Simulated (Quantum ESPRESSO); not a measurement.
# Magnetic state of Li2CuO2 from several starts, part 2 of 2

Does Li2CuO2 prefer parallel or opposed moments?

Quantum ESPRESSO 7.5; PBEsol with U = 6 eV on Cu d (ortho-atomic projectors); plane waves with GBRV 1.5 PBEsol potentials, no spin-orbit coupling.

So far, absolute magnetization (μB): step 2 (start 1: ferro +) 1.10.

## 3. Run 2, typed as antiferro q=(1/2,1/2,1/2) +−

The cell is doubled to 10 atoms to hold this order. The wavevector q is in fractions of the reciprocal vectors of the crystal's primitive cell, as the cells of these inputs are built from it; moments change sign between cells as cos(2π q·R).

pw.in reads:

```
&CONTROL
  calculation = 'scf'
  prefix = 'pwscf'
  outdir = './tmp'
  pseudo_dir = './pseudo'
  disk_io = 'nowf'
/
&SYSTEM
  ibrav = 0
  celldm(1) = 8
  nat = 10
  ntyp = 4
  ecutwfc = 40
  ecutrho = 280
  nbnd = 50
  occupations = 'smearing'
  smearing = 'fd'
  degauss = 0.00367493
  nspin = 2
  starting_magnetization(1) = 0
  starting_magnetization(2) = 0.0526
  starting_magnetization(3) = -0.0526
  starting_magnetization(4) = 0
/
&ELECTRONS
  conv_thr = 2d-08
  electron_maxstep = 150
  mixing_beta = 0.3
/
ATOMIC_SPECIES
Li      6.9400 li_pbesol_v1.4.uspp.F.UPF
Cu1    63.5460 cu_pbesol_v1.2.uspp.F.UPF
Cu2    63.5460 cu_pbesol_v1.2.uspp.F.UPF
O      15.9990 o_pbesol_v1.2.uspp.F.UPF
CELL_PARAMETERS alat
  -0.6756290570221    0.8632434288326    2.2150897201332
   0.0000000000000    0.0000000000000    2.2150897201332
   0.0000000000000    0.8632434288326    0.0000000000000
ATOMIC_POSITIONS crystal
Li      0.0000000000    0.2869000000    0.5000000000
Li      0.5000000000    0.2869000000    0.5000000000
Li      0.5000000000    0.7131000000    0.5000000000
Li      0.0000000000    0.7131000000    0.5000000000
Cu1     0.0000000000    0.0000000000    0.5000000000
Cu2     0.5000000000    0.0000000000    0.5000000000
O       0.0000000000    0.3577000000    0.0000000000
O       0.5000000000    0.3577000000    0.0000000000
O       0.0000000000    0.6423000000    0.0000000000
O       0.5000000000    0.6423000000    0.0000000000
K_POINTS automatic
4 8 8 0 0 0
HUBBARD {ortho-atomic}
U Cu1-3d 6.0000
U Cu2-3d 6.0000
```

Launch:

```sh
OMP_NUM_THREADS=1 mpirun -n 4 pw.x -nk 4 -in pw.in > pw.out
```

Output:

```text
[banner, memory and clock lines left out]
Program PWSCF v.7.5 starts

     Message from routine setup:
     using ibrav=0 with symmetry is DISCOURAGED, use correct ibrav instead

     bravais-lattice index     =            0
     lattice parameter (alat)  =       8.0000  a.u.
     unit-cell volume          =     661.4589 (a.u.)^3
     number of atoms/cell      =           10
     number of atomic types    =            4
     number of electrons       =        74.00
     number of Kohn-Sham states=           50
     kinetic-energy cutoff     =      40.0000  Ry
     charge density cutoff     =     280.0000  Ry
     scf convergence threshold =      2.0E-08
     mixing beta               =       0.3000
     number of iterations used =            8  plain     mixing
     Exchange-correlation= SLA  PW   PSX  PSC
                           (   1   4  10   8   0   0   0)
     Hubbard projectors: ortho-atomic
     Hubbard parameters of DFT+U (Dudarev formulation) in eV:
     U(Cu1-3d) =  6.0000
     U(Cu2-3d) =  6.0000

     Internal variables: lda_plus_u =T, lda_plus_u_kind = 0

     Internal variables: orbital_resolved =F, hub_pot_fix =F, apply_U = F

     celldm(1)=   8.000000  celldm(2)=   0.000000  celldm(3)=   0.000000
     celldm(4)=   0.000000  celldm(5)=   0.000000  celldm(6)=   0.000000

     crystal axes: (cart. coord. in units of alat)
               a(1) = (  -0.675629   0.863243   2.215090 )
               a(2) = (   0.000000   0.000000   2.215090 )
               a(3) = (   0.000000   0.863243   0.000000 )

     reciprocal axes: (cart. coord. in units 2 pi/alat)
               b(1) = ( -1.480102  0.000000  0.000000 )
               b(2) = (  1.480102 -0.000000  0.451449 )
               b(3) = (  1.480102  1.158422 -0.000000 )

     PseudoPot. # 1 for Li read from file:
     li_pbesol_v1.4.uspp.F.UPF
     Pseudo is Ultrasoft, Zval =  3.0

     PseudoPot. # 2 for Cu read from file:
     cu_pbesol_v1.2.uspp.F.UPF
     Pseudo is Ultrasoft + core correction, Zval = 19.0

     PseudoPot. # 3 for Cu read from file:
     cu_pbesol_v1.2.uspp.F.UPF
     Pseudo is Ultrasoft + core correction, Zval = 19.0

     PseudoPot. # 4 for O  read from file:
     o_pbesol_v1.2.uspp.F.UPF
     Pseudo is Ultrasoft + core correction, Zval =  6.0

     atomic species   valence    mass     pseudopotential
     Li                3.00     6.94000     Li( 1.00)
     Cu1              19.00    63.54600     Cu( 1.00)
     Cu2              19.00    63.54600     Cu( 1.00)
     O                 6.00    15.99900     O ( 1.00)

     Starting magnetic structure
     atomic species   magnetization
     Li              0.000
     Cu1             0.053
     Cu2            -0.053
     O               0.000

      8 Sym. Ops., with inversion, found

   Cartesian axes

     site n.     atom                  positions (alat units)
         1        Li     tau(   1) = (   0.0000000   0.4316217   0.6355092  )
         2        Li     tau(   2) = (  -0.3378145   0.8632434   1.7430541  )
         3        Li     tau(   3) = (  -0.3378145   0.8632434   2.6871253  )
         4        Li     tau(   4) = (   0.0000000   0.4316217   1.5795805  )
         5        Cu1    tau(   5) = (   0.0000000   0.4316217   0.0000000  )
         6        Cu2    tau(   6) = (  -0.3378145   0.8632434   1.1075449  )
         7        O      tau(   7) = (   0.0000000   0.0000000   0.7923376  )
         8        O      tau(   8) = (  -0.3378145   0.4316217   1.8998825  )
         9        O      tau(   9) = (   0.0000000   0.0000000   1.4227521  )
        10        O      tau(  10) = (  -0.3378145   0.4316217   2.5302970  )

     number of k points=    63  Fermi-Dirac smearing, width (Ry)=  0.0037
                       cart. coord. in units 2pi/alat
        k(    1) = (   0.0000000   0.0000000   0.0000000), wk =   0.0039062
        k(    2) = (   0.1850128   0.1448027   0.0000000), wk =   0.0156250
        k(    3) = (   0.3700255   0.2896054   0.0000000), wk =   0.0156250
        k(    4) = (   0.5550383   0.4344082   0.0000000), wk =   0.0156250
        k(    5) = (  -0.7400511  -0.5792109   0.0000000), wk =   0.0039062
        [... 58 further k-points ...]

     Dense  grid:    52435 G-vectors     FFT dimensions: ( 108,  96,  40)

     Smooth grid:    22569 G-vectors     FFT dimensions: (  80,  72,  27)

     Check: negative core charge=   -0.000003
     Generating pointlists ...
     new r_m :   0.1894 (alat units)  1.5155 (a.u.) for type    1
     new r_m :   0.1906 (alat units)  1.5247 (a.u.) for type    2
     new r_m :   0.1906 (alat units)  1.5247 (a.u.) for type    3
     new r_m :   0.1894 (alat units)  1.5155 (a.u.) for type    4

     Initial potential from superposition of free atoms

     starting charge      70.1968, renormalised to      74.0000

     STARTING HUBBARD OCCUPATIONS:

     =================== HUBBARD OCCUPATIONS ===================
     ------------------------ ATOM    5 ------------------------
     Tr[ns(  5)] (up, down, total) =   5.00000  3.00000  8.00000
     Atomic magnetic moment for atom   5 =   2.00000
     [... lines left out ...]
     ------------------------ ATOM    6 ------------------------
     Tr[ns(  6)] (up, down, total) =   3.00000  5.00000  8.00000
     Atomic magnetic moment for atom   6 =  -2.00000
     [... lines left out ...]
     Number of occupied Hubbard levels =   16.0000

     Atomic wfc used for Hubbard projectors are orthogonalized

     Starting wfcs are   62 randomized atomic wfcs

     Self-consistent Calculation

     iteration #  1     ecut=    40.00 Ry     beta= 0.30
     Davidson diagonalization with overlap
     ethr =  1.00E-02,  avg # of iterations =  3.9

     =================== HUBBARD OCCUPATIONS ===================
     ------------------------ ATOM    5 ------------------------
     Tr[ns(  5)] (up, down, total) =   4.38160  1.21321  5.59481
     Atomic magnetic moment for atom   5 =   3.16838
     [... lines left out ...]
     ------------------------ ATOM    6 ------------------------
     Tr[ns(  6)] (up, down, total) =   1.21549  4.38216  5.59765
     Atomic magnetic moment for atom   6 =  -3.16668
     [... lines left out ...]
     Number of occupied Hubbard levels =   11.1925

     total energy              =    -980.18510159 Ry
     estimated scf accuracy    <      35.51264906 Ry

     total magnetization       =     0.00 Bohr mag/cell
     absolute magnetization    =     6.91 Bohr mag/cell

     iteration #  2     ecut=    40.00 Ry     beta= 0.30
     Davidson diagonalization with overlap
     ethr =  1.00E-02,  avg # of iterations =  3.1

     total energy              =    -992.63648782 Ry
     estimated scf accuracy    <      17.82346471 Ry

     total magnetization       =    -0.00 Bohr mag/cell
     absolute magnetization    =     0.31 Bohr mag/cell

     [... further iterations left out ...]

     iteration # 16     ecut=    40.00 Ry     beta= 0.30
     Davidson diagonalization with overlap
     ethr =  4.91E-10,  avg # of iterations =  1.6

     total energy              =    -993.65669347 Ry
     estimated scf accuracy    <       0.00000004 Ry

     total magnetization       =     0.00 Bohr mag/cell
     absolute magnetization    =     2.17 Bohr mag/cell

     iteration # 17     ecut=    40.00 Ry     beta= 0.30
     Davidson diagonalization with overlap
     ethr =  4.89E-11,  avg # of iterations =  2.0

     Magnetic moment per site  (integrated on atomic sphere of radius R)
     atom   1 (R=0.189)  charge=  2.1731  magn=  0.0051
     atom   2 (R=0.189)  charge=  2.1731  magn= -0.0051
     atom   3 (R=0.189)  charge=  2.1731  magn= -0.0051
     atom   4 (R=0.189)  charge=  2.1731  magn=  0.0051
     atom   5 (R=0.191)  charge= 16.4433  magn=  0.6585
     atom   6 (R=0.191)  charge= 16.4433  magn= -0.6585
     atom   7 (R=0.189)  charge=  5.3482  magn= -0.1506
     atom   8 (R=0.189)  charge=  5.3482  magn=  0.1506
     atom   9 (R=0.189)  charge=  5.3482  magn= -0.1506
     atom  10 (R=0.189)  charge=  5.3482  magn=  0.1506

     End of self-consistent calculation

     =================== HUBBARD OCCUPATIONS ===================
     ------------------------ ATOM    5 ------------------------
     Tr[ns(  5)] (up, down, total) =   4.92258  4.28480  9.20739
     Atomic magnetic moment for atom   5 =   0.63778
     [... lines left out ...]
     ------------------------ ATOM    6 ------------------------
     Tr[ns(  6)] (up, down, total) =   4.28481  4.92258  9.20739
     Atomic magnetic moment for atom   6 =  -0.63778
     [... lines left out ...]
     Number of occupied Hubbard levels =   18.4148

     Number of k-points >= 100: set verbosity='high' to print the bands.

     the Fermi energy is     7.0103 ev

!    total energy              =    -993.65669349 Ry
     estimated scf accuracy    <          4.4E-09 Ry
     smearing contrib. (-TS)   =      -0.00000000 Ry
     internal energy E=F+TS    =    -993.65669349 Ry

     The total energy is F=E-TS. E is the sum of the following terms:
     one-electron contribution =    -854.34071644 Ry
     hartree contribution      =     452.67094660 Ry
     xc contribution           =    -119.27972449 Ry
     ewald contribution        =    -472.88133808 Ry
     Hubbard energy            =       0.17413891 Ry

     total magnetization       =     0.00 Bohr mag/cell
     absolute magnetization    =     2.17 Bohr mag/cell

     convergence has been achieved in  17 iterations
```

Wall time 5.2 min (4 MPI ranks of Arm Neoverse V2, shared host); peak memory 1.1 GiB.

Spin moment in the atom's sphere by atom:

```
atom  spin moment in the atom's sphere (μB)
 Li1                                  0.005
 Li2                                 -0.005
 Li3                                 -0.005
 Li4                                  0.005
 Cu5                                  0.658
 Cu6                                 -0.658
  O7                                 -0.151
  O8                                  0.151
  O9                                 -0.151
 O10                                  0.151
```

Read from the output:

```
smearing term TS       : 2.19e-8 eV
magnetization          : 0 μB
absolute magnetization : 2.173 μB
final state            : antiferromagnetic
```

Spin density in the bc plane at fractional x = 0.000, with atoms of Li and Cu and O within 0.2 Å of it.

Ten even steps from '0' (-0.3 e/Å³) to '9' (2.3 e/Å³), each cell a mean:
```
11111111100111100011111111
11111111111111111111111111
11111111111111111111111111
11111111111111111111111111
91111111111111111111111115
31111111111111111111111112
11111111111111111111111111
11111111111111111111111111
11111111110111110111111111
11111111000011100001111111
```
Columns run along b (9.4 Å), rows up along c (3.7 Å). Atoms in or near the plane, at fractional coordinates: Li at (0.29, 0.50), Li at (0.71, 0.50), Cu at (0.00, 0.50), O at (0.36, 0.00), O at (0.64, 0.00).

Valence density in the bc plane at fractional x = 0.000, with atoms of Li and Cu and O within 0.2 Å of it. It is the smooth field of the valence electrons, not physical close to the nuclei.

Ten steps, logarithmic in the rise over the least value, from '0' (0 e/Å³) to '9' (60 e/Å³), each cell a mean:
```
00000001454200134431000000
00000001222100012210000000
11000000000000000000000001
64100002100000000021000025
96200026500000000265000148
85100015300000000143000037
32000000000000000000000013
00000000111000011110000000
00000001343100123320000000
00000002454200135531000000
```
Columns run along b (9.4 Å), rows up along c (3.7 Å). Atoms in or near the plane, at fractional coordinates: Li at (0.29, 0.50), Li at (0.71, 0.50), Cu at (0.00, 0.50), O at (0.36, 0.00), O at (0.64, 0.00).

## 4. Run 3 (antiferro q=(0,1/2,0) +−)

The cell is doubled to 10 atoms to hold this order.

pw.in reads:

```
&CONTROL
  calculation = 'scf'
  prefix = 'pwscf'
  outdir = './tmp'
  pseudo_dir = './pseudo'
  disk_io = 'nowf'
/
&SYSTEM
  ibrav = 0
  celldm(1) = 8
  nat = 10
  ntyp = 4
  ecutwfc = 40
  ecutrho = 280
  nbnd = 50
  occupations = 'smearing'
  smearing = 'fd'
  degauss = 0.00367493
  nspin = 2
  starting_magnetization(1) = 0
  starting_magnetization(2) = 0.0526
  starting_magnetization(3) = -0.0526
  starting_magnetization(4) = 0
/
&ELECTRONS
  conv_thr = 2d-08
  electron_maxstep = 150
  mixing_beta = 0.3
/
ATOMIC_SPECIES
Li      6.9400 li_pbesol_v1.4.uspp.F.UPF
Cu1    63.5460 cu_pbesol_v1.2.uspp.F.UPF
Cu2    63.5460 cu_pbesol_v1.2.uspp.F.UPF
O      15.9990 o_pbesol_v1.2.uspp.F.UPF
CELL_PARAMETERS alat
  -0.3378145285111    0.4316217144163    1.1075448600666
   0.6756290570221   -0.8632434288326    2.2150897201332
   0.3378145285111    0.4316217144163   -1.1075448600666
ATOMIC_POSITIONS crystal
Li      0.7869000000    0.1434500000    0.5000000000
Li      0.7869000000    0.6434500000    0.5000000000
Li      0.2131000000    0.3565500000    0.5000000000
Li      0.2131000000    0.8565500000    0.5000000000
Cu1     0.5000000000    0.0000000000    0.5000000000
Cu2     0.5000000000    0.5000000000    0.5000000000
O       0.3577000000    0.1788500000    0.0000000000
O       0.3577000000    0.6788500000    0.0000000000
O       0.6423000000    0.3211500000    0.0000000000
O       0.6423000000    0.8211500000    0.0000000000
K_POINTS automatic
8 4 8 0 0 0
HUBBARD {ortho-atomic}
U Cu1-3d 6.0000
U Cu2-3d 6.0000
```

Output:

```text
     [... lines left out ...]
Program PWSCF v.7.5 starts
     [... lines left out ...]
     number of atoms/cell      =           10
     [... lines left out ...]
     number of electrons       =        74.00
     number of Kohn-Sham states=           50
     kinetic-energy cutoff     =      40.0000  Ry
     charge density cutoff     =     280.0000  Ry
     scf convergence threshold =      2.0E-08
     [... lines left out ...]
      4 Sym. Ops., with inversion, found
     [... lines left out ...]
     number of k points=    78  Fermi-Dirac smearing, width (Ry)=  0.0037
     [... lines left out ...]
     iteration # 18     ecut=    40.00 Ry     beta= 0.30
     [... lines left out ...]
     Magnetic moment per site  (integrated on atomic sphere of radius R)
     atom   1 (R=0.189)  charge=  2.1734  magn= -0.0053
     atom   2 (R=0.189)  charge=  2.1734  magn=  0.0053
     atom   3 (R=0.189)  charge=  2.1734  magn=  0.0053
     atom   4 (R=0.189)  charge=  2.1734  magn= -0.0053
     atom   5 (R=0.191)  charge= 16.4411  magn=  0.6654
     atom   6 (R=0.191)  charge= 16.4411  magn= -0.6654
     atom   7 (R=0.189)  charge=  5.3486  magn= -0.0028
     atom   8 (R=0.189)  charge=  5.3486  magn=  0.0028
     atom   9 (R=0.189)  charge=  5.3486  magn=  0.0028
     atom  10 (R=0.189)  charge=  5.3486  magn= -0.0028
     [... lines left out ...]
     Tr[ns(  5)] (up, down, total) =   4.92316  4.28030  9.20345
     [... lines left out ...]
     Tr[ns(  6)] (up, down, total) =   4.28029  4.92316  9.20345
     [... lines left out ...]
     the Fermi energy is     6.8788 ev
!    total energy              =    -993.65498060 Ry
     estimated scf accuracy    <          6.0E-09 Ry
     smearing contrib. (-TS)   =      -0.00000000 Ry
     [... lines left out ...]
     total magnetization       =    -0.00 Bohr mag/cell
     absolute magnetization    =     1.89 Bohr mag/cell
     convergence has been achieved in  18 iterations
```

Elapsed: 5.3 min, on 4 MPI ranks; peak memory 1.1 GiB.

Spin moment in the atom's sphere by atom:

```
atom  spin moment in the atom's sphere (μB)
 Li1                                 -0.005
 Li2                                  0.005
 Li3                                  0.005
 Li4                                 -0.005
 Cu5                                  0.665
 Cu6                                 -0.665
  O7                                 -0.003
  O8                                  0.003
  O9                                  0.003
 O10                                 -0.003
```

This step gave:

| Item | Value |
| --- | --- |
| smearing term TS | 1.42e-8 eV |
| magnetization | 0 μB |
| absolute magnetization | 1.889 μB |
| final state | antiferromagnetic |

## 5. Energies of the orders

An order is kept where moments of 0.15 μB or more survive with the typed signs; meshes match where a doubled cell samples the same k points as the first cell.

Orders:

```
                       start        final state  typed order kept  energy over the lowest (meV a seeded atom)  largest site moment (μB)  net moment (μB a cell of the first run)  mesh matched  CPU time (s)
                     ferro +      ferromagnetic               yes                                        3.81                    0.6622                                        1           yes         332.9
antiferro q=(1/2,1/2,1/2) +-  antiferromagnetic               yes                                           0                    0.6585                                        0           yes          1239
    antiferro q=(0,1/2,0) +-  antiferromagnetic               yes                                       11.65                    0.6654                                        0           yes          1274
```

## 6. Energy mapping

E = −Σ J e·e over ordered pairs of unit vectors, so each pair counts twice. As many shells are taken as there are differences of energy, so the couplings are solved for and no residual tests the model; further shells are folded in, and shells whose pairs keep their relative signs in all orders cancel and are not probed. Couplings from the energies:

```
 pair  distance (Å)  neighbours an atom  J (meV)
Cu-Cu          2.86                   2    2.437
Cu-Cu         5.231                   8  -0.2381
```

## 7. Occupations of the corrected shells in the lowest state

Occupations of the Hubbard shells:

```
block  type  shell  spin  electrons             occupation numbers
    5   Cu1     3d    up      4.923  0.961 0.988 0.990 0.990 0.994
    5   Cu1     3d  down      4.285  0.373 0.952 0.985 0.987 0.987
    6   Cu2     3d    up      4.285  0.373 0.952 0.985 0.987 0.987
    6   Cu2     3d  down      4.923  0.961 0.988 0.990 0.990 0.994
```

## 8. What came out

```
lowest state found                                                     : antiferromagnetic (from antiferro q=(1/2,1/2,1/2) +-)
largest site moment                                                    : 0.658 μB
next state with moments                                                : ferromagnetic, 3.81 meV a seeded atom higher
J of the weightiest shell (Cu-Cu, 2.86 Å; E = −Σ J e·e, ordered pairs) : 2.44 meV
```

**Reading.** The largest moment changes by 1.0 % between the kept orders, as for well localised moments. This is the lowest of 3 collinear or spinless starts, no proof of the ground state. A computed site moment is spin alone and hangs on the region that is counted: the program's spheres do not touch and miss the tail of the moment. Measured moments hold any orbital part as well, and belong to the order of the sample, which need not be the order of this run.

Comparison with the measured values:

| quantity | measured | in the sphere | projected shell |
| --- | --- | --- | --- |
| moment (Cu) (μB) | 0.963 | 0.66 (-31.6 %) | 0.64 (-33.8 %) |

Measured values from arxiv:cond-mat/0308209 (2003).

**Verdict.** For the moment, of the levels listed nearest comes in the sphere (-31.6 %) and farthest projected shell (-33.8 %). No cell relaxation is part of this session.

[Logs and program files are shortened in this print: banners, set-up blocks, solver, clock and traceback lines can be left out without a mark of their own.]

[Logs are printed without paths, hosts, clocks, repeated set-up lines and the standing remarks that a program may print on its own settings, such as how far it seeks lower states.]

[Hosts, paths, dates, database ids (printed as entryN), source tags and the programs' standing remarks are cut or masked in the printed files.]

[Where a cell is said to come from a database of computed structures, the database is the Materials Project.]
